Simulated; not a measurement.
## Charge state 0 of La_Ca in CaO (Fm-3m)

One charge state (0) of a substitutional impurity in CaO (Fm-3m), run in a cell of 54 host atoms with 1 Ca taken out and 1 La put in.

Calculated with an electronic-structure code; plane-wave PAW DFT, r2SCAN; relaxation and single points of a defect supercell.

## 1. The structure

The cell holds 54 atoms: 26 Ca, 27 O and 1 La. Cell: a = 10.173 Å, b = 10.173 Å, c = 10.173 Å, α = 60.0°, β = 60.0°, γ = 60.0°. It derives from CaO (space group Fm-3m). Nearest the centre at fractional (0.667, 0.667, 0.333): La51 at 0.00 Å, O28 at 2.40 Å, O44 at 2.40 Å, O32 at 2.40 Å, O34 at 2.40 Å, O46 at 2.40 Å, O50 at 2.40 Å, Ca21 at 3.39 Å.

Screening for the image-charge correction: ε∞ = 3.85, ε0 = 16.67, computed on the host (DFPT, PBEsol, on the r2SCAN cell), and a cell off the functional's own equilibrium shifts the ionic part.

The cell's shortest repeat is 10.2 Å.

The total moment is held at 1 μB.

## 2. Geometry, r2SCAN

Random displacements of about 0.05 Å break the site symmetry at the start, so that the relaxation can reach a distorted minimum if there is one. Forces are taken at one point at (¼, ¼, ¼). The electron count is odd, so at least one spin is unpaired; this run locks the moment at 1 μB.

q0_M1.relax/input.yaml

```yaml
crystal:
  lattice:
    - [0.0, 7.19307716, 7.19307716]
    - [7.19307716, 0.0, 7.19307716]
    - [7.19307716, 7.19307716, 0.0]
  atoms:
    - { symbol: Ca, position: [0.0, 0.0, 0.0] }
    - { symbol: O, position: [0.16666667, 0.16666667, 0.16666667] }
    - { symbol: Ca, position: [0.0, 0.0, 0.33333333] }
    - { symbol: O, position: [0.16666667, 0.16666667, 0.5] }
    - { symbol: Ca, position: [0.0, 0.0, 0.66666667] }
    - { symbol: O, position: [0.16666667, 0.16666667, 0.83333333] }
    - { symbol: Ca, position: [0.0, 0.33333333, 0.0] }
    - { symbol: O, position: [0.16666667, 0.5, 0.16666667] }
    - { symbol: Ca, position: [0.0, 0.33333333, 0.33333333] }
    - { symbol: O, position: [0.16666667, 0.5, 0.5] }
    - { symbol: Ca, position: [0.0, 0.33333333, 0.66666667] }
    - { symbol: O, position: [0.16666667, 0.5, 0.83333333] }
    - { symbol: Ca, position: [0.0, 0.66666667, 0.0] }
    - { symbol: O, position: [0.16666667, 0.83333333, 0.16666667] }
    - { symbol: Ca, position: [0.0, 0.66666667, 0.33333333] }
    - { symbol: O, position: [0.16666667, 0.83333333, 0.5] }
    - { symbol: Ca, position: [0.0, 0.66666667, 0.66666667] }
    - { symbol: O, position: [0.16666667, 0.83333333, 0.83333333] }
    - { symbol: Ca, position: [0.33333333, 0.0, 0.0] }
    - { symbol: O, position: [0.5, 0.16666667, 0.16666667] }
    - { symbol: Ca, position: [0.33333333, 0.0, 0.33333333] }
    - { symbol: O, position: [0.5, 0.16666667, 0.5] }
    - { symbol: Ca, position: [0.33333333, 0.0, 0.66666667] }
    - { symbol: O, position: [0.5, 0.16666667, 0.83333333] }
    - { symbol: Ca, position: [0.33333333, 0.33333333, 0.0] }
    - { symbol: O, position: [0.5, 0.5, 0.16666667] }
    - { symbol: Ca, position: [0.33333333, 0.33333333, 0.33333333] }
    - { symbol: O, position: [0.5, 0.5, 0.5] }
    - { symbol: Ca, position: [0.33333333, 0.33333333, 0.66666667] }
    - { symbol: O, position: [0.5, 0.5, 0.83333333] }
    - { symbol: Ca, position: [0.33333333, 0.66666667, 0.0] }
    - { symbol: O, position: [0.5, 0.83333333, 0.16666667] }
    - { symbol: Ca, position: [0.33333333, 0.66666667, 0.33333333] }
    - { symbol: O, position: [0.5, 0.83333333, 0.5] }
    - { symbol: Ca, position: [0.33333333, 0.66666667, 0.66666667] }
    - { symbol: O, position: [0.5, 0.83333333, 0.83333333] }
    - { symbol: Ca, position: [0.66666667, 0.0, 0.0] }
    - { symbol: O, position: [0.83333333, 0.16666667, 0.16666667] }
    - { symbol: Ca, position: [0.66666667, 0.0, 0.33333333] }
    - { symbol: O, position: [0.83333333, 0.16666667, 0.5] }
    - { symbol: Ca, position: [0.66666667, 0.0, 0.66666667] }
    - { symbol: O, position: [0.83333333, 0.16666667, 0.83333333] }
    - { symbol: Ca, position: [0.66666667, 0.33333333, 0.0] }
    - { symbol: O, position: [0.83333333, 0.5, 0.16666667] }
    - { symbol: Ca, position: [0.66666667, 0.33333333, 0.33333333] }
    - { symbol: O, position: [0.83333333, 0.5, 0.5] }
    - { symbol: Ca, position: [0.66666667, 0.33333333, 0.66666667] }
    - { symbol: O, position: [0.83333333, 0.5, 0.83333333] }
    - { symbol: Ca, position: [0.66666667, 0.66666667, 0.0] }
    - { symbol: O, position: [0.83333333, 0.83333333, 0.16666667] }
    - { symbol: La, position: [0.66666667, 0.66666667, 0.33333333] }
    - { symbol: O, position: [0.83333333, 0.83333333, 0.5] }
    - { symbol: Ca, position: [0.66666667, 0.66666667, 0.66666667] }
    - { symbol: O, position: [0.83333333, 0.83333333, 0.83333333] }
  host:
    repeats: [3, 3, 3]
    atoms:
      - { symbol: Ca, position: [0.0, 0.0, 0.0] }
      - { symbol: O, position: [0.5, 0.5, 0.5] }
basis:
  ecutwfc: 500
  xc_grid: 2
hamiltonian:
  xc: r2scan
  pseudopotentials: { kind: paw, paw: { folder: soft_1 } }
kpoints:
  mp_grid: { grid: [1, 1, 1], shift: [0.25, 0.25, 0.25] }
magnetization:
  spin_polarized: true
  initial_magnetization: 1
  spin_locking: { lock_magnetization: hard }
scf:
  occupations: { method: fixed }
  max_iter: 60
output:
  forces: true
  charged_corrections:
    epsilon: 3.85
    static_epsilon: 16.67
    defect_position: [0.666667, 0.666667, 0.333333]
relax:
  f_tol: 0.02
  max_steps: 80
  random_displacement: { amplitude: 0.05, seed: 9802 }
checkpoint:
  write: "../q0_M1.relax.run"
  compress: false
  write_wavefunctions: true
  write_every: 100000
```

On the command line:

```
$ dft run input.yaml --threads 4 --pin off --max-ram 7536MiB --backend cpu --events-out ev --progress --plain --runs-dir out
```

Numbers of over 12 decimals in the logs are rounded to 6 here.

Log:

```text
[... repeated set-up lines and file paths are left out, and long positions are rounded to six places ...]
Warning: This run holds its total moment fixed (magnetization.spin_locking.lock_magnetization: hard) and mixes its density by anderson or broyden (scf.mixing.algorithm, typed or taken by auto). [...]
Engine: dft, aarch64-unknown-linux-gnu
Pseudopotentials: kind: paw
Pseudopotential: Ca, paw, valence charge 10, recommended cutoff 500 eV (meta_gga), soft_1/Ca.paw
Pseudopotential: O, paw, valence charge 6, recommended cutoff 500 eV (meta_gga), soft_1/O.paw
Pseudopotential: La, paw, valence charge 11, recommended cutoff 500 eV (meta_gga), soft_1/La.paw
Functional definition: r2SCAN
  parameter k0 = 0.174
  parameter k1 = 0.065
  parameter a1 = 4.9479
  exchange = r2scan_x(k0 = k0, k1 = k1, a1 = a1)
  correlation = r2scan_c
Crystal: 54 atoms, lattice volume = 744.345 Å³
Basis set: ecut = 500 eV, 18883 PW (Γ), exchange–correlation on 150×150×150 points (8 copies of the dense FFT grid, shifted against one another)
Bands: 271, of which v1, the nominal top of the filled ones, is band 217 counted from 1 (216 counted from 0)
Symmetry: 1 space group operations
k-points: 1
Non-local potential: Ca, projectors of the file, l = 0: 3, l = 1: 2, l = 2: 2
Non-local potential: O, projectors of the file, l = 0: 2, l = 1: 2, l = 2: 1
Non-local potential: La, projectors of the file, l = 0: 3, l = 1: 2, l = 2: 2, l = 3: 3
PAW form: soft (Blöchl's): semilocal exchange-correlation on the pseudo side does not see the compensation charge
PAW frozen core: Ca, regenerated for the run's functional (the file was generated under x = pbe(κ = 0.804, μ = 0.219515), c = pbe(β = 0.066725))
PAW frozen core: O, regenerated for the run's functional (the file was generated under x = pbe(κ = 0.804, μ = 0.219515), c = pbe(β = 0.066725))
PAW frozen core: La, regenerated for the run's functional (the file was generated under x = pbe(κ = 0.804, μ = 0.219515), c = pbe(β = 0.066725))
PAW one-centre angular grid: Ca, 302 points (default); XC on 160 Gauss nodes
PAW one-centre angular grid: O, 302 points (default); XC on 160 Gauss nodes
PAW one-centre angular grid: La, 974 points (default); XC on 160 Gauss nodes
Initial density: superposition of atomic densities (chi_scale 0.1, normalization cell, long waves kept (reshape's long-wave potential 0.04 eV rms))
Starting moments: Σ|m| = 1 μB on 54 of 54 sites
Initial wavefunctions: pseudopotential atomic-orbital guess
Functional: x = r2scan, c = r2scan; τ floored in thin density (d = 2e-4 eV/Å³)
SCF iter   1: F=—  HF=-69084.470463 eV  |F-HF|=—  |Δ(HF+E_count)|=         —  Δρ=4.35e-2 (↑4.35e-2 ↓4.29e-2)  dr2=4.75e1  dr2_τ=2.98e-1  dr2_m=1.02e-2  M=1.000 μB ∫|m|=1.011 μB  β_m=1.20  ethr=3.10e-3  ⟨swp⟩=7.0  Hψ=1702  notcnv=0  defer=108
preconditioner: auto → Resta (q_TF=auto, 2.493 Å⁻¹)  ε∞=3.2  [insulator: Δε(μ)=0.026 eV  Ē_g=17.826 eV  n_scr=180 (ndim 8)  ℏωp=26.5 eV  f_vac=0.000  ε∞_Penn≈3.2]
spin=Collinear: Resta preconditioning applied to the charge; magnetization (m = ρ↑ − ρ↓) channel mixes plain (no charge-response kernel on spin).
SCF iter   2: F=—  HF=-69079.808649 eV  |F-HF|=—  |Δ(HF+E_count)|=    4.66e0  Δρ=1.89e-2 (↑1.89e-2 ↓1.88e-2)  dr2=1.07e1  dr2_τ=2.03e-1  dr2_m=9.96e-4  M=1.000 μB ∫|m|=1.061 μB  β_m=1.20  ethr=3.10e-3  ⟨swp⟩=3.5  Hψ=1035  notcnv=0  defer=102  κ⁻¹=1.0e0(r=1)
SCF iter   3: F=—  HF=-69079.646113 eV  |F-HF|=—  |Δ(HF+E_count)|=   1.63e-1  Δρ=1.18e-2 (↑1.18e-2 ↓1.18e-2)  dr2=4.53e0  dr2_τ=4.81e-2  dr2_m=2.00e-4  M=1.000 μB ∫|m|=1.083 μB  β_m=1.20  ethr=2.47e-3  ⟨swp⟩=3.5  Hψ=935  notcnv=0  defer=101  κ⁻¹=3.7e-2(r=2)
SCF iter   4: F=—  HF=-69080.874218 eV  |F-HF|=—  |Δ(HF+E_count)|=    1.23e0  Δρ=4.50e-3 (↑4.48e-3 ↓4.50e-3)  dr2=5.08e-1  dr2_τ=8.17e-3  dr2_m=2.64e-4  M=1.000 μB ∫|m|=1.091 μB  β_m=1.20  ethr=1.05e-3  ⟨swp⟩=3.0  Hψ=967  notcnv=0  defer=103  κ⁻¹=7.1e-3(r=3)
SCF iter   5: F=—  HF=-69081.023934 eV  |F-HF|=—  |Δ(HF+E_count)|=   1.50e-1  Δρ=2.76e-3 (↑2.76e-3 ↓2.73e-3)  dr2=1.27e-1  dr2_τ=3.26e-3  dr2_m=1.85e-5  M=1.000 μB ∫|m|=1.108 μB  β_m=1.20  ethr=1.17e-4  ⟨swp⟩=3.0  Hψ=889  notcnv=0  defer=104  κ⁻¹=8.6e-4(r=4)
SCF iter   6: F=—  HF=-69081.060267 eV  |F-HF|=—  |Δ(HF+E_count)|=   3.63e-2  Δρ=4.63e-4 (↑4.36e-4 ↓4.63e-4)  dr2=3.95e-3  dr2_τ=1.24e-4  dr2_m=7.61e-5  M=1.000 μB ∫|m|=1.112 μB  β_m=1.20  ethr=2.94e-5  ⟨swp⟩=4.0  Hψ=840  notcnv=0  defer=105  κ⁻¹=7.8e-5(r=5)
SCF iter   7: F=—  HF=-69081.063776 eV  |F-HF|=—  |Δ(HF+E_count)|=   3.51e-3  Δρ=2.79e-4 (↑2.79e-4 ↓2.66e-4)  dr2=1.24e-3  dr2_τ=5.13e-5  dr2_m=2.24e-5  M=1.000 μB ∫|m|=1.108 μB  β_m=1.20  ethr=9.12e-7  ⟨swp⟩=3.0  Hψ=929  notcnv=0  defer=105  κ⁻¹=2.2e-5(r=6)
SCF iter   8: F=—  HF=-69081.064949 eV  |F-HF|=—  |Δ(HF+E_count)|=   1.17e-3  Δρ=1.88e-4 (↑1.88e-4 ↓1.69e-4)  dr2=6.91e-4  dr2_τ=1.87e-5  dr2_m=6.80e-6  M=1.000 μB ∫|m|=1.105 μB  β_m=1.20  ethr=2.86e-7  ⟨swp⟩=3.0  Hψ=891  notcnv=0  defer=105  κ⁻¹=4.3e-6(r=7)
SCF iter   9: F=—  HF=-69081.065237 eV  |F-HF|=—  |Δ(HF+E_count)|=   2.88e-4  Δρ=1.24e-4 (↑1.24e-4 ↓1.18e-4)  dr2=3.64e-4  dr2_τ=7.47e-6  dr2_m=1.40e-6  M=1.000 μB ∫|m|=1.105 μB  β_m=1.20  ethr=1.60e-7  ⟨swp⟩=2.5  Hψ=828  notcnv=0  defer=105  κ⁻¹=2.1e-6(r=8)
SCF iter  10: F=—  HF=-69081.065394 eV  |F-HF|=—  |Δ(HF+E_count)|=   1.57e-4  Δρ=4.64e-5 (↑4.33e-5 ↓4.64e-5)  dr2=3.56e-5  dr2_τ=1.09e-6  dr2_m=3.25e-6  M=1.000 μB ∫|m|=1.104 μB  β_m=1.20  ethr=8.41e-8  ⟨swp⟩=2.5  Hψ=886  notcnv=0  defer=105  κ⁻¹=2.5e-6(r=8)
SCF iter  11: F=—  HF=-69081.065428 eV  |F-HF|=—  |Δ(HF+E_count)|=   3.39e-5  Δρ=3.46e-5 (↑3.46e-5 ↓2.61e-5)  dr2=2.06e-5  dr2_τ=4.48e-7  dr2_m=1.20e-6  M=1.000 μB ∫|m|=1.103 μB  β_m=1.20  ethr=2.31e-9  ⟨swp⟩=5.5  Hψ=1724  notcnv=0  κ⁻¹=1.2e-6(r=8)
SCF iter  12: F=—  HF=-69081.065435 eV  |F-HF|=—  |Δ(HF+E_count)|=   6.14e-6  Δρ=2.29e-5 (↑2.29e-5 ↓1.83e-5)  dr2=9.14e-6  dr2_τ=1.94e-7  dr2_m=3.55e-7  M=1.000 μB ∫|m|=1.103 μB  β_m=1.20  ethr=2.31e-9  ⟨swp⟩=1.5  Hψ=1625  notcnv=0  κ⁻¹=5.3e-6(r=8)
SCF iter  13: F=-69081.065438 eV  HF=-69081.065438 eV  |F-HF|=5.55e-8  |Δ(HF+E_count)|=   3.21e-6  Δρ=8.62e-6 (↑8.62e-6 ↓8.20e-6)  dr2=1.17e-6  dr2_τ=3.37e-8  dr2_m=3.25e-8  M=1.000 μB ∫|m|=1.103 μB  ethr=2.11e-9  ⟨swp⟩=4.5  Hψ=1419  notcnv=0
SCF 1 converged in 13 iterations: F = -69081.065438 eV  dr2 = 1.17e-6
  greatest PAW one-centre occupation: 0.995 electrons in one spin orbital (limit 2), on the Ca atom at site 46 (counted from 0), in its partial waves of l = 0
relax step   1: F+E_penalty+E_count = -69081.06543780 eV  Δ(F+E_penalty+E_count) = +0.000e0 eV  max|allowed force component| = 1.294e0 eV/Å  Δτ_max = 0.0000 Å  (13 SCF iters, dr2 threshold 1.00e-5 eV, accepted)
[... the SCF cycles and remarks between the steps are left out from here to the last step ...]
relax step   2: F+E_penalty+E_count = -69080.93233767 eV  Δ(F+E_penalty+E_count) = +1.331e-1 eV  max|allowed force component| = 1.493e0 eV/Å  Δτ_max = 0.1958 Å  (9 SCF iters, dr2 threshold 1.00e-4 eV, rejected (line search))
relax step   3: F+E_penalty+E_count = -69081.81484388 eV  Δ(F+E_penalty+E_count) = -7.494e-1 eV  max|allowed force component| = 1.539e-1 eV/Å  Δτ_max = 0.0910 Å  (14 SCF iters, accepted)
relax step   4: F+E_penalty+E_count = -69081.50797341 eV  Δ(F+E_penalty+E_count) = +3.069e-1 eV  max|allowed force component| = 6.798e-1 eV/Å  Δτ_max = 0.1000 Å  (11 SCF iters, dr2 threshold 1.48e-6 eV, rejected (line search))
relax step   5: F+E_penalty+E_count = -69081.83325096 eV  Δ(F+E_penalty+E_count) = -1.841e-2 eV  max|allowed force component| = 2.127e-2 eV/Å  Δτ_max = 0.0189 Å  (12 SCF iters, accepted)
SCF iter   1: F=—  HF=-69081.831772 eV  |F-HF|=—  |Δ(HF+E_count)|=         —  Δρ=1.20e-4 (↑1.20e-4 ↓1.05e-4)  dr2=3.91e-4  dr2_τ=7.81e-4  dr2_m=5.45e-6  M=1.000 μB ∫|m|=1.103 μB  β_m=1.20  ethr=8.25e-7  ⟨swp⟩=6.0  Hψ=1399  notcnv=0  defer=105
SCF iter   2: F=—  HF=-69081.832355 eV  |F-HF|=—  |Δ(HF+E_count)|=   5.83e-4  Δρ=7.54e-5 (↑7.54e-5 ↓6.74e-5)  dr2=1.86e-4  dr2_τ=2.17e-6  dr2_m=7.97e-7  M=1.000 μB ∫|m|=1.103 μB  β_m=1.20  ethr=9.04e-8  ⟨swp⟩=2.0  Hψ=1013  notcnv=0  defer=104  κ⁻¹=1.0e0(r=1)
SCF iter   3: F=—  HF=-69081.832333 eV  |F-HF|=—  |Δ(HF+E_count)|=   2.19e-5  Δρ=4.28e-5 (↑4.25e-5 ↓4.28e-5)  dr2=6.49e-5  dr2_τ=6.27e-7  dr2_m=2.06e-8  M=1.000 μB ∫|m|=1.103 μB  β_m=1.20  ethr=4.30e-8  ⟨swp⟩=2.0  Hψ=821  notcnv=0  defer=98  κ⁻¹=4.6e-2(r=2)
SCF iter   4: F=—  HF=-69081.833746 eV  |F-HF|=—  |Δ(HF+E_count)|=   1.41e-3  Δρ=1.99e-5 (↑1.51e-5 ↓1.99e-5)  dr2=7.20e-6  dr2_τ=1.40e-7  dr2_m=2.02e-7  M=1.000 μB ∫|m|=1.103 μB  β_m=1.20  ethr=1.50e-8  ⟨swp⟩=2.0  Hψ=825  notcnv=0  defer=98  κ⁻¹=4.3e-3(r=3)
SCF iter   5: F=—  HF=-69081.833748 eV  |F-HF|=—  |Δ(HF+E_count)|=   2.58e-6  Δρ=7.71e-6 (↑7.65e-6 ↓7.71e-6)  dr2=1.49e-6  dr2_τ=2.81e-8  dr2_m=1.39e-8  M=1.000 μB ∫|m|=1.103 μB  β_m=1.20  ethr=1.66e-9  ⟨swp⟩=2.5  Hψ=823  notcnv=0  defer=98  κ⁻¹=4.9e-4(r=4)
SCF iter   6: F=—  HF=-69081.833748 eV  |F-HF|=—  |Δ(HF+E_count)|=   6.85e-8  Δρ=3.94e-6 (↑3.79e-6 ↓3.94e-6)  dr2=4.29e-7  dr2_τ=6.28e-9  dr2_m=3.56e-9  M=1.000 μB ∫|m|=1.103 μB  β_m=1.20  ethr=3.44e-10  ⟨swp⟩=2.0  Hψ=822  notcnv=0  defer=98  κ⁻¹=1.2e-4(r=5)
SCF iter   7: F=—  HF=-69081.833748 eV  |F-HF|=—  |Δ(HF+E_count)|=   7.23e-8  Δρ=1.45e-6 (↑1.45e-6 ↓1.45e-6)  dr2=4.36e-8  dr2_τ=9.08e-10  dr2_m=3.57e-9  M=1.000 μB ∫|m|=1.103 μB  β_m=1.20  ethr=2.31e-11  ⟨swp⟩=3.0  Hψ=1919  notcnv=0  κ⁻¹=5.4e-5(r=6)
SCF iter   8: F=-69081.833748 eV  HF=-69081.833748 eV  |F-HF|=1.41e-9  |Δ(HF+E_count)|=   2.37e-8  Δρ=9.20e-7 (↑9.20e-7 ↓8.61e-7)  dr2=1.44e-8  dr2_τ=3.62e-10  dr2_m=4.23e-10  M=1.000 μB ∫|m|=1.103 μB  ethr=1.01e-11  ⟨swp⟩=3.5  Hψ=1361  notcnv=0
SCF 6 converged in 8 iterations: F = -69081.833748 eV  dr2 = 1.44e-8
relax step   6: F+E_penalty+E_count = -69081.83374849 eV  Δ(F+E_penalty+E_count) = -4.975e-4 eV  max|allowed force component| = 1.514e-2 eV/Å  Δτ_max = 0.0025 Å  (8 SCF iters, accepted)
NSCF: frozen V_eff on 1 k-points
the band table was solved once a step of the walk had ended and its energy, with any forces and stress, was formed, with the checks that follow a solve (2475 applications of the Hamiltonian). They found nothing against the state; [...]
iter 1 solved again at ethr=3.33e-12 eV; its pass at ethr=3.10e-3 eV (dr2=1.44e-8 eV) is discarded
SCF iter   1: F=—  HF=-69081.833748 eV  |F-HF|=—  |Δ(HF+E_count)|=         —  Δρ=9.21e-7 (↑9.21e-7 ↓8.62e-7)  dr2=1.44e-8  dr2_τ=3.62e-10  dr2_m=4.25e-10  M=1.000 μB ∫|m|=1.103 μB  β_m=1.20  ethr=3.33e-12  ⟨swp⟩=3.0  Hψ=1942  notcnv=0
SCF iter   2: F=-69081.833748 eV  HF=-69081.833748 eV  |F-HF|=3.49e-10  |Δ(HF+E_count)|=   3.16e-9  Δρ=6.97e-7 (↑6.97e-7 ↓6.22e-7)  dr2=1.01e-8  dr2_τ=1.88e-10  dr2_m=7.66e-11  M=1.000 μB ∫|m|=1.103 μB  ethr=3.33e-12  ⟨swp⟩=3.0  Hψ=1175  notcnv=0
SCF 7 converged in 2 iterations: F = -69081.833748 eV  dr2 = 1.01e-8
NSCF: frozen V_eff on 1 k-points
the band table was solved once a step of the walk had ended and its energy, with any forces and stress, was formed, with the checks that follow a solve (1799 applications of the Hamiltonian). They found nothing against the state; [...]
SCF converged after 2 iterations
Stability not checked: this state was not tested for a lower state beside it, because the mixer in use, unlike msr1, does not test its closes by its own steps (another_mixer; see scf.mixing.algorithm and scf.lower_state_search)
Magnetization: 1.0000 μB (217.0000 up, 216.0000 down)
Absolute magnetization: 1.1090 μB (∫|ρ↑−ρ↓|, with the PAW one-centre terms)
Spin contamination: 0.0010 ħ² per cell (⟨S²⟩ above its minimum at these occupations)
Per-site moments (μB) at R_I (Å): [(0.010597, 0.977297), (-0.000596717, 0.975995), (0.00689399, 0.986191), [... 51 left out ...]
Free energy (F): -69081.833748 eV
Harris-Foulkes:  -69081.833748 eV  (|F-HF|=3.49e-10)
Internal energy: -69081.833748 eV  (E = F + TS)
E sigma→0 (E₀):  -69081.833748 eV
Fermi energy:    12.017899 (↑ 12.017899, ↓ 7.572231) eV
--- Per-component energies (eV) ---
  E_band       = -2863.128911
  E_kinetic    = 11467.869250
  E_local      = -23499.458980  (includes V_loc(G=0)·N_el)
  E_nonlocal   = 3812.249548
  E_hartree    = 7830.400986
  E_xc         = -5415.953849
  E_vxc        = -7677.995480  (∫ρ·V_xc dr)
  E_paw        = -32535.204939  (= ΣΔE_a)
  E_vpaw       = -3096.248068  (= ΣTr[D̂ρ^β])
  E_aug_tail   = 0.007230  (compensation charges beyond the density's cutoff)
  E_vtau       = 469.645646  (kinetic-family band-sum trace: ∫τ·v_τ [+ j·A + Jᵃ·Aᵃ] dr)
  E_ewald      = -30735.211503
  E_core_change = -6.531491  (= ΣΔE_core)
  E_smearing   = -0.000000  (= −TS)
  E_closure    = -0.000000  (closes the sum)
  Σ components = -69081.833748   (vs F -69081.833748, Δ=0.00e0)
--- Forces (eV/Å), atoms counted from 1 ---
  atom   1  Ca     0.00330289     0.00645388    -0.00965792
  atom   2  O      0.00201339     0.00387592     0.00357875
  [... 25 atoms left out ...]
  atom  28  O     -0.00163255     0.00129436     0.00092405
  [... 3 atoms left out ...]
  atom  32  O      0.00222684     0.01587938     0.00592449
  atom  33  Ca     0.00164780    -0.00193738    -0.01155629
  atom  34  O      0.01099631     0.00029530     0.00639570
  atom  35  Ca    -0.00498525    -0.00199426     0.00151175
  [... 8 atoms left out ...]
  atom  44  O     -0.01105102    -0.00264374    -0.00470556
  atom  45  Ca     0.00041740     0.00135661    -0.00088596
  atom  46  O      0.00637373    -0.00964953     0.00262295
  [... 3 atoms left out ...]
  atom  50  O      0.00252385    -0.00000349     0.00586438
  atom  51  La     0.01126024    -0.01372056     0.00222047
  [... 3 atoms left out ...]
  max |Σ_I F_I| component: 3.89e-2 eV/Å
--- Band table (eV) ---
  k-point 0 ↑: bands = ["-31.2893", "-31.2525", "-31.2466", "-31.2434", [... 263 left out ...] "15.6742", "15.7969", "15.8795", "15.8806"]
  k-point 0 ↓: bands = ["-31.2707", "-31.2346", "-31.2254", "-31.2220", [... 263 left out ...] "15.7233", "15.8397", "15.8999", "15.9006"]
--- Relaxed structure (6 steps of the walk, 4 accepted, 0 SCFs on fresh bases) ---
  F+E_penalty+E_count = -69081.83374849 eV   max|allowed force component| = 1.514e-2 eV/Å
  atoms:
    - { symbol: Ca, position: [0.001090, 0.000871, -0.000800] }
    - { symbol: O, position: [0.166565, 0.166440, 0.167477] }
    [... 25 atoms left out ...]
    - { symbol: O, position: [0.497005, 0.496861, 0.505558] }
    [... 3 atoms left out ...]
    - { symbol: O, position: [0.496799, 0.838150, 0.164121] }
    - { symbol: Ca, position: [0.331150, 0.665919, 0.333163] }
    - { symbol: O, position: [0.495292, 0.835955, 0.503603] }
    - { symbol: Ca, position: [0.329086, 0.666505, 0.671759] }
    [... 8 atoms left out ...]
    - { symbol: O, position: [0.838352, 0.496945, 0.164363] }
    - { symbol: Ca, position: [0.666071, 0.330743, 0.333311] }
    - { symbol: O, position: [0.836654, 0.494752, 0.503751] }
    [... 3 atoms left out ...]
    - { symbol: O, position: [0.836487, 0.836107, 0.162446] }
    - { symbol: La, position: [0.666876, 0.666393, 0.333968] }
    [... 3 atoms left out ...]
```

Wall time 3.9 min (4 threads of Arm Neoverse V2, shared host); peak memory 3.2 GiB; 16 min of CPU time.

(Part 1 of 2 ends here.)

[Logs are printed without paths, hosts, clocks, repeated set-up lines and the standing remarks that a program may print on its own settings, such as how far it seeks lower states.]

[Hosts, paths, dates, database ids (printed as entryN), source tags and the programs' standing remarks are cut or masked in the printed files.]

[A defect's name tells the site on which it was built; relaxed atoms can leave that site.]

[For some hosts the program warned that the k-mesh of the response run may be too coarse for force constants and the static dielectric constant; such warnings are not shown here.]
